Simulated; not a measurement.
**Si_i (4-fold void) in SiC (P6_3mc), charge +2**

How does the lattice of SiC (P6_3mc) respond to Si_i (4-fold void) at charge +2, and which states lie at the filling edge? The model is a cell of 108 host atoms with 1 Si put in.

Program: an electronic-structure code. Level of theory: plane-wave PAW DFT, r2SCAN and PBEsol; relaxation and single points of a defect supercell at fixed charge in a uniform background. Results are calculated unless marked as measured.

### Step 1. Starting point

The cell holds 109 atoms: 55 Si and 54 C. Cell: a = 9.236 Å, b = 9.236 Å, c = 15.108 Å, α = 90.0°, β = 90.0°, γ = 120.0°. It derives from SiC (space group P6_3mc). Nearest the centre at fractional (0.667, 0.667, 0.125): Si109 at 0.00 Å, Si100 at 1.89 Å, Si88 at 1.89 Å, Si52 at 1.89 Å, Si102 at 1.89 Å, C108 at 2.18 Å, C96 at 2.18 Å, C60 at 2.18 Å. The cell carries charge +2.

Screening for the image-charge correction: ε∞ = (7.09, 7.09, 7.35), ε0 = (10.43, 10.43, 10.95), computed on the host (DFPT, PBEsol, on the r2SCAN cell), and a cell off the functional's own equilibrium shifts the ionic part.

The cell's shortest repeat is 9.2 Å.

### Step 2. Geometry, r2SCAN

Random displacements of about 0.05 Å break the site symmetry at the start, so that the relaxation can reach a distorted minimum if there is one. Forces are taken at one point at (¼, ¼, ¼). The cell holds 2 electrons fewer than the neutral one, with a uniform background that keeps it neutral on the whole.

Input file qp2.relax/input.yaml:

```yaml
crystal:
  lattice:
    - [3.07866498, 0.0, 0.0]
    - [-1.53933249, 2.66620208, 0.0]
    - [0.0, 0.0, 15.1078644]
  atoms:
    - { symbol: Si, position: [0.33333333, 0.66666667, 0.8329854] }
    - { symbol: Si, position: [0.66666667, 0.33333333, 0.3329854] }
    - { symbol: Si, position: [0.66666667, 0.33333333, 0.66650102] }
    - { symbol: Si, position: [0.33333333, 0.66666667, 0.16650102] }
    - { symbol: Si, position: [0.0, 0.0, 0.49972248] }
    - { symbol: Si, position: [0.0, 0.0, 0.99972248] }
    - { symbol: C, position: [0.0, 0.0, 0.87436694] }
    - { symbol: C, position: [0.0, 0.0, 0.37436694] }
    - { symbol: C, position: [0.33333333, 0.66666667, 0.70799668] }
    - { symbol: C, position: [0.66666667, 0.33333333, 0.20799668] }
    - { symbol: C, position: [0.66666667, 0.33333333, 0.54152848] }
    - { symbol: C, position: [0.33333333, 0.66666667, 0.04152848] }
  supercell: [3, 3, 1]
  defects:
    - { interstitial: { symbol: Si, position: [0.666667, 0.666667, 0.124613] } }
total_charge: 2
basis:
  ecutwfc: 500
  xc_grid: 2
hamiltonian:
  xc: r2scan
  pseudopotentials: { kind: paw, paw: { folder: soft_1 } }
kpoints:
  mp_grid: { grid: [1, 1, 1], shift: [0.25, 0.25, 0.25] }
scf:
  occupations: { method: fixed }
  max_iter: 60
output:
  forces: true
  charged_corrections:
    epsilon: [7.09, 7.09, 7.35]
    static_epsilon: [10.43, 10.43, 10.95]
relax:
  f_tol: 0.02
  max_steps: 80
  random_displacement: { amplitude: 0.05, seed: 2395 }
checkpoint:
  write: "../qp2.relax.run"
  compress: false
  write_wavefunctions: true
  write_every: 100000
```

Run with:

```console
$ dft run input.yaml --threads 4 --pin off --max-ram 15073MiB --backend cpu --events-out ev --progress --plain --runs-dir out
```

Numbers of over 12 decimals in the logs are rounded to 6 here.

What it wrote:

```text
[... repeated set-up lines and file paths are left out, and long positions are rounded to six places ...]
Engine: dft, aarch64-unknown-linux-gnu
Pseudopotentials: kind: paw
Pseudopotential: Si, paw, valence charge 4, recommended cutoff 500 eV (meta_gga), soft_1/Si.paw
Pseudopotential: C, paw, valence charge 4, recommended cutoff 500 eV (meta_gga), soft_1/C.paw
Functional definition: r2SCAN
  parameter k0 = 0.174
  parameter k1 = 0.065
  parameter a1 = 4.9479
  exchange = r2scan_x(k0 = k0, k1 = k1, a1 = a1)
  correlation = r2scan_c
Crystal: 109 atoms, lattice volume = 1116.095 Å³
Basis set: ecut = 500 eV, 28399 PW (Γ), exchange–correlation on 144×144×240 points (8 copies of the dense FFT grid, shifted against one another)
Bands: 326, of which v1, the nominal top of the filled ones, is band 217 counted from 1 (216 counted from 0)
Symmetry: 1 space group operations
k-points: 1
Non-local potential: Si, projectors of the file, l = 0: 2, l = 1: 2, l = 2: 1
Non-local potential: C, projectors of the file, l = 0: 2, l = 1: 2, l = 2: 1
PAW form: soft (Blöchl's): semilocal exchange-correlation on the pseudo side does not see the compensation charge
PAW frozen core: Si, regenerated for the run's functional (the file was generated under x = pbe(κ = 0.804, μ = 0.219515), c = pbe(β = 0.066725))
PAW frozen core: C, regenerated for the run's functional (the file was generated under x = pbe(κ = 0.804, μ = 0.219515), c = pbe(β = 0.066725))
PAW one-centre angular grid: Si, 302 points (default); XC on 160 Gauss nodes
PAW one-centre angular grid: C, 302 points (default); XC on 219 of its mesh's 2255 points in the sphere
Initial density: superposition of atomic densities (chi_scale 0.1, normalization cell, long waves kept (reshape's long-wave potential 0.12 eV rms))
Initial wavefunctions: pseudopotential atomic-orbital guess
Functional: x = r2scan, c = r2scan; τ floored in thin density (d = 2e-4 eV/Å³)
SCF iter   1: F=—  HF=-48837.251285 eV  |F-HF|=—  |Δ(HF+E_count)|=         —  Δρ=1.33e-1  dr2=2.45e2  dr2_τ=2.74e1  ethr=3.10e-3  ⟨swp⟩=6.0  Hψ=1124  notcnv=0  defer=106
preconditioner: auto → Resta (q_TF=auto, 2.331 Å⁻¹)  ε∞=3.9  [insulator: Δε(μ)=1.937 eV  Ē_g=13.631 eV  n_scr=244 (ndim 8)  ℏωp=23.2 eV  f_vac=0.000  ε∞_Penn≈3.9]
SCF iter   2: F=—  HF=-48775.642466 eV  |F-HF|=—  |Δ(HF+E_count)|=    6.16e1  Δρ=4.92e-2  dr2=2.60e1  dr2_τ=2.77e0  ethr=3.10e-3  ⟨swp⟩=3.0  Hψ=683  notcnv=0  defer=105
SCF iter   3: F=—  HF=-48776.919062 eV  |F-HF|=—  |Δ(HF+E_count)|=    1.28e0  Δρ=1.87e-2  dr2=2.62e0  dr2_τ=9.10e-2  ethr=3.10e-3  ⟨swp⟩=3.0  Hψ=436  notcnv=0  defer=106
SCF iter   4: F=—  HF=-48777.399177 eV  |F-HF|=—  |Δ(HF+E_count)|=   4.80e-1  Δρ=2.10e-3  dr2=6.97e-2  dr2_τ=6.13e-3  ethr=6.03e-4  ⟨swp⟩=3.0  Hψ=554  notcnv=0  defer=106
SCF iter   5: F=—  HF=-48777.398213 eV  |F-HF|=—  |Δ(HF+E_count)|=   9.64e-4  Δρ=7.33e-4  dr2=8.26e-3  dr2_τ=4.88e-4  ethr=1.61e-5  ⟨swp⟩=4.0  Hψ=393  notcnv=0  defer=107
SCF iter   6: F=—  HF=-48777.398508 eV  |F-HF|=—  |Δ(HF+E_count)|=   2.95e-4  Δρ=2.60e-4  dr2=1.75e-3  dr2_τ=7.46e-5  ethr=1.90e-6  ⟨swp⟩=3.0  Hψ=526  notcnv=0  defer=107
SCF iter   7: F=—  HF=-48777.398448 eV  |F-HF|=—  |Δ(HF+E_count)|=   6.02e-5  Δρ=6.84e-5  dr2=5.97e-5  dr2_τ=3.13e-6  ethr=4.03e-7  ⟨swp⟩=2.0  Hψ=386  notcnv=0  defer=107
SCF iter   8: F=-48777.398459 eV  HF=-48777.398460 eV  |F-HF|=1.37e-6  |Δ(HF+E_count)|=   1.26e-5  Δρ=1.86e-5  dr2=4.94e-6  dr2_τ=2.68e-7  ethr=2.30e-9  ⟨swp⟩=5.0  Hψ=1183  notcnv=0
SCF 1 converged in 8 iterations: F = -48777.398459 eV  dr2 = 4.94e-6
  greatest PAW one-centre occupation: 0.870 electrons in one spin orbital (limit 2), on the Si atom at site 108 (counted from 0), in its partial waves of l = 0
relax step   1: F+E_penalty+E_count = -48777.39845907 eV  Δ(F+E_penalty+E_count) = +0.000e0 eV  max|allowed force component| = 1.591e1 eV/Å  Δτ_max = 0.0000 Å  (8 SCF iters, dr2 threshold 1.00e-5 eV, accepted)
[... the SCF cycles and remarks between the steps are left out from here to the last step ...]
relax step   2: F+E_penalty+E_count = -48785.05406963 eV  Δ(F+E_penalty+E_count) = -7.656e0 eV  max|allowed force component| = 5.074e0 eV/Å  Δτ_max = 0.1965 Å  (6 SCF iters, dr2 threshold 1.00e-4 eV, accepted)
relax step   3: F+E_penalty+E_count = -48786.62682451 eV  Δ(F+E_penalty+E_count) = -1.573e0 eV  max|allowed force component| = 6.499e-1 eV/Å  Δτ_max = 0.2000 Å  (6 SCF iters, dr2 threshold 1.00e-4 eV, accepted)
relax step   4: F+E_penalty+E_count = -48786.89438534 eV  Δ(F+E_penalty+E_count) = -2.676e-1 eV  max|allowed force component| = 8.494e-1 eV/Å  Δτ_max = 0.2000 Å  (5 SCF iters, dr2 threshold 2.64e-5 eV, accepted)
relax step   5: F+E_penalty+E_count = -48787.07888195 eV  Δ(F+E_penalty+E_count) = -1.845e-1 eV  max|allowed force component| = 7.134e-1 eV/Å  Δτ_max = 0.1924 Å  (5 SCF iters, dr2 threshold 4.51e-5 eV, accepted)
relax step   6: F+E_penalty+E_count = -48787.26040485 eV  Δ(F+E_penalty+E_count) = -1.815e-1 eV  max|allowed force component| = 4.656e-1 eV/Å  Δτ_max = 0.2000 Å  (5 SCF iters, dr2 threshold 1.00e-4 eV, accepted)
relax step   7: F+E_penalty+E_count = -48787.34107019 eV  Δ(F+E_penalty+E_count) = -8.067e-2 eV  max|allowed force component| = 4.408e-1 eV/Å  Δτ_max = 0.2000 Å  (5 SCF iters, dr2 threshold 9.23e-5 eV, accepted)
relax step   8: F+E_penalty+E_count = -48787.40184914 eV  Δ(F+E_penalty+E_count) = -6.078e-2 eV  max|allowed force component| = 3.857e-1 eV/Å  Δτ_max = 0.0961 Å  (5 SCF iters, dr2 threshold 8.28e-5 eV, accepted)
relax step   9: F+E_penalty+E_count = -48787.51870155 eV  Δ(F+E_penalty+E_count) = -1.169e-1 eV  max|allowed force component| = 5.826e-1 eV/Å  Δτ_max = 0.1952 Å  (5 SCF iters, dr2 threshold 1.00e-4 eV, accepted)
relax step  10: F+E_penalty+E_count = -48787.69232241 eV  Δ(F+E_penalty+E_count) = -1.736e-1 eV  max|allowed force component| = 5.785e-1 eV/Å  Δτ_max = 0.1968 Å  (5 SCF iters, dr2 threshold 1.00e-4 eV, accepted)
relax step  11: F+E_penalty+E_count = -48787.88442988 eV  Δ(F+E_penalty+E_count) = -1.921e-1 eV  max|allowed force component| = 6.949e-1 eV/Å  Δτ_max = 0.1952 Å  (6 SCF iters, dr2 threshold 1.00e-4 eV, accepted)
relax step  12: F+E_penalty+E_count = -48788.06141779 eV  Δ(F+E_penalty+E_count) = -1.770e-1 eV  max|allowed force component| = 1.013e0 eV/Å  Δτ_max = 0.1533 Å  (6 SCF iters, dr2 threshold 1.00e-4 eV, accepted)
relax step  13: F+E_penalty+E_count = -48788.05307311 eV  Δ(F+E_penalty+E_count) = +8.345e-3 eV  max|allowed force component| = 6.793e-1 eV/Å  Δτ_max = 0.0461 Å  (5 SCF iters, dr2 threshold 1.00e-4 eV, rejected (line search))
[...]
relax step  22: F+E_penalty+E_count = -48788.15020726 eV  Δ(F+E_penalty+E_count) = -3.878e-3 eV  max|allowed force component| = 1.089e-1 eV/Å  Δτ_max = 0.0053 Å  (9 SCF iters, accepted)
relax step  23: F+E_penalty+E_count = -48788.16430593 eV  Δ(F+E_penalty+E_count) = -1.410e-2 eV  max|allowed force component| = 1.714e-1 eV/Å  Δτ_max = 0.0346 Å  (6 SCF iters, dr2 threshold 9.52e-6 eV, accepted)
relax step  24: F+E_penalty+E_count = -48787.95246419 eV  Δ(F+E_penalty+E_count) = +2.118e-1 eV  max|allowed force component| = 1.321e0 eV/Å  Δτ_max = 0.1500 Å  (6 SCF iters, dr2 threshold 2.36e-5 eV, rejected (line search))
relax step  25: F+E_penalty+E_count = -48788.17365872 eV  Δ(F+E_penalty+E_count) = -9.353e-3 eV  max|allowed force component| = 7.940e-2 eV/Å  Δτ_max = 0.0182 Å  (8 SCF iters, accepted)
relax step  26: F+E_penalty+E_count = -48788.05660877 eV  Δ(F+E_penalty+E_count) = +1.170e-1 eV  max|allowed force component| = 7.421e-1 eV/Å  Δτ_max = 0.0558 Å  (6 SCF iters, dr2 threshold 1.35e-6 eV, rejected (line search))
relax step  27: F+E_penalty+E_count = -48788.17780927 eV  Δ(F+E_penalty+E_count) = -4.151e-3 eV  max|allowed force component| = 6.752e-2 eV/Å  Δτ_max = 0.0088 Å  (8 SCF iters, accepted)
relax step  28: F+E_penalty+E_count = -48788.16930021 eV  Δ(F+E_penalty+E_count) = +8.509e-3 eV  max|allowed force component| = 2.585e-1 eV/Å  Δτ_max = 0.0185 Å  (6 SCF iters, dr2 threshold 9.78e-7 eV, rejected (line search))
SCF iter   1: F=—  HF=-48788.179878 eV  |F-HF|=—  |Δ(HF+E_count)|=         —  Δρ=6.78e-4  dr2=5.97e-3  dr2_τ=3.81e-3  ethr=1.57e-5  ⟨swp⟩=6.0  Hψ=625  notcnv=0  defer=107
SCF iter   2: F=—  HF=-48788.179789 eV  |F-HF|=—  |Δ(HF+E_count)|=   8.88e-5  Δρ=3.69e-4  dr2=1.43e-3  dr2_τ=1.38e-5  ethr=1.38e-6  ⟨swp⟩=2.0  Hψ=496  notcnv=0  defer=107
SCF iter   3: F=—  HF=-48788.179715 eV  |F-HF|=—  |Δ(HF+E_count)|=   7.42e-5  Δρ=7.55e-5  dr2=7.56e-5  dr2_τ=4.16e-6  ethr=3.30e-7  ⟨swp⟩=2.0  Hψ=438  notcnv=0  defer=107
SCF iter   4: F=—  HF=-48788.179237 eV  |F-HF|=—  |Δ(HF+E_count)|=   4.77e-4  Δρ=2.30e-5  dr2=4.90e-6  dr2_τ=2.50e-7  ethr=1.74e-8  ⟨swp⟩=2.0  Hψ=438  notcnv=0  defer=107
SCF iter   5: F=—  HF=-48788.179240 eV  |F-HF|=—  |Δ(HF+E_count)|=   2.54e-6  Δρ=5.74e-6  dr2=6.23e-7  dr2_τ=5.48e-8  ethr=1.13e-9  ⟨swp⟩=2.0  Hψ=438  notcnv=0  defer=107
SCF iter   6: F=-48788.179240 eV  HF=-48788.179240 eV  |F-HF|=3.46e-9  |Δ(HF+E_count)|=   1.83e-8  Δρ=1.47e-6  dr2=3.04e-8  dr2_τ=1.52e-9  ethr=2.30e-11  ⟨swp⟩=5.0  Hψ=1142  notcnv=0
SCF 29 converged in 6 iterations: F = -48788.179240 eV  dr2 = 3.04e-8
relax step  29: F+E_penalty+E_count = -48788.17923979 eV  Δ(F+E_penalty+E_count) = -1.431e-3 eV  max|allowed force component| = 1.977e-2 eV/Å  Δτ_max = 0.0071 Å  (6 SCF iters, accepted)
NSCF: frozen V_eff on 1 k-points
the band table was solved once a step of the walk had ended and its energy, with any forces and stress, was formed, with the checks that follow a solve (1719 applications of the Hamiltonian). They found nothing against the state; [...]
iter 1 solved again at ethr=6.98e-12 eV; its pass at ethr=3.10e-3 eV (dr2=3.03e-8 eV) is discarded
SCF iter   1: F=—  HF=-48788.179240 eV  |F-HF|=—  |Δ(HF+E_count)|=         —  Δρ=1.47e-6  dr2=3.04e-8  dr2_τ=1.52e-9  ethr=6.98e-12  ⟨swp⟩=1.0  Hψ=905  notcnv=0
SCF iter   2: F=-48788.179240 eV  HF=-48788.179240 eV  |F-HF|=3.37e-9  |Δ(HF+E_count)|=   2.65e-9  Δρ=8.48e-7  dr2=7.84e-9  dr2_τ=1.68e-10  ethr=6.98e-12  ⟨swp⟩=3.0  Hψ=739  notcnv=0
SCF 30 converged in 2 iterations: F = -48788.179240 eV  dr2 = 7.84e-9
NSCF: frozen V_eff on 1 k-points
the band table was solved once a step of the walk had ended and its energy, with any forces and stress, was formed, with the checks that follow a solve (1064 applications of the Hamiltonian). They found nothing against the state; [...]
SCF converged after 2 iterations
Free energy (F): -48788.179240 eV
Harris-Foulkes:  -48788.179240 eV  (|F-HF|=3.37e-9)
Internal energy: -48788.179240 eV  (E = F + TS)
E sigma→0 (E₀):  -48788.179240 eV
Fermi energy:    11.750152 eV
--- Per-component energies (eV) ---
  E_band       = 1414.548374
  E_kinetic    = 7244.340307
  E_local      = -5115.669419  (includes V_loc(G=0)·N_el)
  E_nonlocal   = 2394.593733
  E_hartree    = 1747.730963
  E_xc         = -5518.045860
  E_vxc        = -6396.794295  (∫ρ·V_xc dr)
  E_paw        = -33991.386975  (= ΣΔE_a)
  E_vpaw       = -505.174822  (= ΣTr[D̂ρ^β])
  E_aug_tail   = 0.000815  (compensation charges beyond the density's cutoff)
  E_vtau       = 297.789975  (kinetic-family band-sum trace: ∫τ·v_τ [+ j·A + Jᵃ·Aᵃ] dr)
  E_ewald      = -15544.201192
  E_core_change = -5.541610  (= ΣΔE_core)
  E_smearing   = -0.000000  (= −TS)
  E_closure    = -0.000000  (closes the sum)
  E_deformation_potential = 36.613079  (in the stress; not in F)
  Σ components = -48788.179240   (vs F -48788.179240, Δ=0.00e0)
--- Forces (eV/Å), atoms counted from 1 ---
  atom   1  Si    -0.00357252     0.00466559     0.00655663
  atom   2  Si    -0.00466853     0.00099506    -0.00108637
  [... 49 atoms left out ...]
  atom  52  Si    -0.00418531    -0.00106986     0.00826401
  [... 7 atoms left out ...]
  atom  60  C     -0.00116412    -0.00290170    -0.00942055
  [... 9 atoms left out ...]
  atom  70  C     -0.00155688     0.01143846     0.00571546
  [... 17 atoms left out ...]
  atom  88  Si     0.01042482    -0.01979429     0.00965105
  [... 7 atoms left out ...]
  atom  96  C      0.00579035     0.00467967    -0.00298399
  [... 3 atoms left out ...]
  atom 100  Si     0.00731697     0.00920595     0.00677562
  [... 1 atom left out ...]
  atom 102  Si     0.00164910    -0.00768940    -0.01533939
  [... 3 atoms left out ...]
  atom 106  C     -0.00359887     0.00757213     0.01230280
  [... 1 atom left out ...]
  atom 108  C     -0.01413778     0.00555496    -0.00701403
  atom 109  Si     0.01461514    -0.00030898    -0.00510779
  max |Σ_I F_I| component: 2.51e-2 eV/Å
--- Charged-cell corrections in eV (Makov–Payne, q = +2.000 e, ε = [10.430, 10.430, 10.950]) ---
  F (periodic)     = -48788.179240  (uncorrected; the corrections below are reported, never added to it)
  E_corr1          = +0.666091  (monopole, q²α_M/2ε̄L, of the cell on which ε is isotropic)
  F Makov-Payne    = -48787.513149  (F + E_corr1; no measured alignment; for a localised charge, not one spread in a band: unchecked)
  no potential alignment in this run, which stands beside a crystal: run the host's input off dft write-host-input, and read the two finished runs by dft place-levels (neither reads a slab, a wire or a sheet, whose cell leaves a vacuum)
--- Band table (eV) ---
  k-point 0: bands = ["-7.7667", "-6.2951", "-6.0024", "-5.9400", [... 318 left out ...] "18.2478", "18.2627", "18.3083", "18.3490"]
--- Relaxed structure (29 steps of the walk, 24 accepted, 0 SCFs on fresh bases) ---
  F+E_penalty+E_count = -48788.17923979 eV   max|allowed force component| = 1.977e-2 eV/Å
  atoms:
    - { symbol: Si, position: [0.111691, 0.222686, 0.830386] }
    - { symbol: Si, position: [0.219298, 0.112655, 0.335789] }
    [... 49 atoms left out ...]
    - { symbol: Si, position: [0.438759, 0.554743, 0.168239] }
    [... 7 atoms left out ...]
    - { symbol: C, position: [0.438683, 0.552755, 0.042950] }
    [... 9 atoms left out ...]
    - { symbol: C, position: [0.546988, 0.774530, 0.210289] }
    [... 17 atoms left out ...]
    - { symbol: Si, position: [0.763320, 0.531857, 0.173119] }
    [... 7 atoms left out ...]
    - { symbol: C, position: [0.775757, 0.556826, 0.043253] }
    [... 3 atoms left out ...]
    - { symbol: Si, position: [0.763533, 0.899346, 0.175408] }
    [... 1 atom left out ...]
    - { symbol: Si, position: [0.646334, 0.651241, 0.991890] }
    [... 3 atoms left out ...]
    - { symbol: C, position: [0.883938, 0.778534, 0.204616] }
    [... 1 atom left out ...]
    - { symbol: C, position: [0.778976, 0.884331, 0.044283] }
    - { symbol: Si, position: [0.888339, 0.774780, 0.083378] }
```

Elapsed: 10 min, on 4 threads of Arm Neoverse V2, shared host; peak memory 3 GiB; 40 min of CPU time.

Relaxation path (22 of 29):

```csv
step,energy less that of the first step (eV),largest force component (eV/Å)
1,0.0000,15.9108
2,-7.6556,5.0743
4,-9.4959,0.8494
5,-9.6804,0.7134
6,-9.8619,0.4656
8,-10.0034,0.3857
9,-10.1202,0.5826
10,-10.2939,0.5785
12,-10.6630,1.0126
13,-10.6546,0.6793
14,-10.7221,0.2664
16,-10.7376,0.0547
17,-10.7385,0.0431
18,-10.7395,0.0406
20,-10.7479,0.1215
21,-8.0654,3.7192
22,-10.7517,0.1089
24,-10.5540,1.3208
25,-10.7752,0.0794
26,-10.6582,0.7421
28,-10.7708,0.2585
29,-10.7808,0.0198
```

Relaxation steps 13, 21, 24, 26, 28 were tried and not accepted.

The atoms that moved most (Å, from the sites as typed, ahead of the random displacement, the mean shift of all atoms taken out):

```csv
atom,dx,dy,dz,length
Si109,1.551,0.866,-0.623,1.882
Si100,-0.177,0.085,0.134,0.238
Si88,-0.022,-0.189,0.100,0.214
Si102,-0.114,-0.122,-0.119,0.205
Si28,0.137,0.085,0.100,0.190
Si6,0.036,0.138,-0.120,0.186
Si30,0.115,-0.082,-0.106,0.177
C70,-0.062,-0.025,0.034,0.075
```

The largest force component ends at 0.0198 eV/Å, within the tolerance of 0.02 eV/Å. The energy fell by 10.78 eV, counted from the randomly displaced start.

Neighbours of Si109 at the end:

```csv
atom,distance (Å)
C106,1.833
C36,1.846
C96,1.846
C108,1.848
Si30,2.340
Si28,2.368
Si88,2.370
Si102,2.379
Si6,2.381
Si100,2.431
```

Among the atoms that came to bonding distance: Si109–Si6 2.38 Å (from 3.61); Si109–Si28 2.37 Å (from 3.61); Si109–Si30 2.34 Å (from 3.61).

[end of part 1 of 2]

[Logs are printed without paths, hosts, clocks, repeated set-up lines and the standing remarks that a program may print on its own settings, such as how far it seeks lower states.]

[Hosts, paths, dates, database ids (printed as entryN), source tags and the programs' standing remarks are cut or masked in the printed files.]

[A defect's name tells the site on which it was built; relaxed atoms can leave that site.]

[For some hosts the program warned that the k-mesh of the response run may be too coarse for force constants and the static dielectric constant; such warnings are not shown here.]
